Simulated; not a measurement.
# SiC (Moissanite, P6_3mc): largest Born charge in size, a third of the trace against volume, fitted and tested on a withheld row

System: SiC (Moissanite, P6_3mc), 2 C and 2 Si in the cell. From the study “SiC (Moissanite, P6_3mc): zone-centre modes under pressure”.

Method: DFT LDA, scalar-relativistic, plane waves, PAW; PAW set soft_1. Settings shared by all rows: cutoff 420 eV. The PAW files were made for PBE; the program adapts parts of them to the functional of the run, but their partial waves stay those of PBE, an approximation that was not tested in this session. Only the zone centre was solved, so an instability at another wavevector cannot show here.

Each row is one cell with its response, relaxed at fixed volume as far as symmetry leaves anything free; energies are extrapolated to zero smearing, and E0 is that at rest; the axis is the Cartesian z axis of the cell; shape and atoms are relaxed in each cell where symmetry leaves them free.

Results; the value marked ? is withheld:

```csv
volume (Å³/atom),"largest Born charge in size, a third of the trace (e)"
9.1305,2.8411
9.3334,2.8245
9.5363,2.8083
9.7392,2.7920
9.9421,2.7759
10.044,2.7679
10.145,2.7599
10.348,?
10.551,2.7280
10.754,2.7123
```

Choose a law, fit it, and give the withheld largest Born charge in size, a third of the trace (volume = 10.348 Å³/atom).

**Law.** No simple law fixes how Z* follows the volume; over a few percent its logarithm is smooth, so a cubic in u = ln(V/10.044) is fitted. In symbols, ln Z* = c0 + c1 u + c2 u² + c3 u³, with largest Born charge in size, a third of the trace in e.

**Fit.** Least squares on 9 rows gives c0 = 1.01809, c1 = -0.286382, c2 = -0.149166 and c3 = -0.148533.

```csv
volume (Å³/atom),ln Z*,computed,fit,computed − fit
9.1305,1.0442,2.8411,2.84104,0.00006
9.3334,1.0383,2.8245,2.82458,-0.00008
9.5363,1.0326,2.8083,2.80826,0.00004
9.7392,1.0268,2.7920,2.79206,-0.00006
9.9421,1.0210,2.7759,2.77596,-0.00006
10.044,1.0181,2.7679,2.76790,0.00000
10.145,1.0152,2.7599,2.75994,-0.00004
10.551,1.0036,2.7280,2.72811,-0.00011
10.754,0.9978,2.7123,2.71227,0.00003
```

At u = 0 the slope d ln Z* / d ln V is -0.286, so Z* falls as the cell expands.

**Prediction.** At volume = 10.348 Å³/atom, the fit gives ln Z* = 1.0094, so the law predicts 2.74399 e. The computed value is 2.7440 e, within one unit of its last digit of the prediction. The row lies between fitted rows, so this is an interpolation.

Wall times in the study that this comes from, which may hold more runs than are used here (LDA, SiC, 4 atoms, cutoff 420 eV), all on 4 threads of Intel Xeon 6975P-C (Granite Rapids), shared host:

| run | k-mesh | runs | wall time |
| --- | --- | --- | --- |
| cell relaxation | 9×9×4 | 1 | 1.9 s |
| cell relaxation | 12×12×6 | 11 | 1.7 to 3.2 s each |
| DFPT phonons and Raman tensors | 12×12×6 | 1 | 60 s |
| DFPT phonons | 12×12×6 | 9 | 14 to 17 s each |

[Logs are printed without paths, hosts, clocks, repeated set-up lines and the standing remarks that a program may print on its own settings, such as how far it seeks lower states.]

[Hosts, paths, dates, database ids (printed as entryN), source tags and the programs' standing remarks are cut or masked in the printed files.]
